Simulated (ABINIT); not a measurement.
Two runs on ZnSe (Stilleite).

```
Zn Se
1.0
     0.00000    2.83380    2.83380
     2.83380    0.00000    2.83380
     2.83380    2.83380    0.00000
Zn Se
1 1
Direct
  0.00000 0.00000 0.00000
  0.25000 0.25000 0.25000
```

The cell and positions come from the Crystallography Open Database and are kept as given unless a step says otherwise.

The first (ABINIT, G0W0 on PBE, norm-conserving files, 4×4×4 mesh, 64 bands, screening to 106.1 eV, Godby-Needs plasmon pole) moved the gap on the mesh from 1.29 eV to 2.01 eV.

**Question.** What gap does the second give (ABINIT, evGW on PBE, norm-conserving files, 4×4×4 mesh, 64 bands, screening to 106.1 eV, Godby-Needs plasmon pole, carried to self-consistency)?

2.37 eV, that is +0.35 eV from the first. Updating W too weakens the screening and widens the gap further.

The 4×4×4 mesh is coarse for this cell, which bears on the long-range parts of exchange and screening.

In the updated screening the q = 0 part is built from Kohn-Sham bands under a rigid shift, the other q from the quasiparticle levels.

Wall times in the study that this comes from, which may hold more runs than are used here (ABINIT, PBE, ZnSe, 2 atoms, cutoff 48 Ha), all on 4 MPI ranks of Arm Neoverse V2, shared host:

| run | k-mesh | bands | screening cutoff | frequencies | runs | wall time |
| --- | --- | --- | --- | --- | --- | --- |
| SCF | 6×6×6 | – | – | – | 1 | 21 s |
| states at fixed density | 4×4×4 | 70 | – | – | 1 | 11 s |
| screening | 4×4×4 | 64 | 3.9 Ha | plasmon pole | 1 | 18 s |
| G0W0 self-energy | 4×4×4 | 64 | 3.9 Ha | plasmon pole | 1 | 3.5 s |
| screening, one cycle | 4×4×4 | 64 | 3.9 Ha | plasmon pole | 6 | 5.4 to 15 s each |
| evGW self-energy, one cycle | 4×4×4 | 64 | 3.9 Ha | plasmon pole | 3 | 59 to 60 s each |

Each time is that of one step. Some steps read the files of earlier runs, which need not all be listed here.

[Paths, hosts, dates, memory and timing lines, banners, echoed tables and standing remarks are left out of the program output.]

[Logs are printed without paths, hosts, clocks, repeated set-up lines and the standing remarks that a program may print on its own settings, such as how far it seeks lower states.]

[Runs of the session that timed out or met a known fault of the program may be left out.]

[Hosts, paths, dates, database ids (printed as entryN), source tags and the programs' standing remarks are cut or masked in the printed files.]

[G0W0 gaps are taken among the corrected bands and points alone; a level outside them can change the order at an edge.]

[Where the unnamed code stands beside ABINIT at settings called matched, ABINIT's density can come from a denser mesh and the files from another edition; pairs whose starting gaps differed by over 0.03 eV were left out, so agreement reads better than it is.]
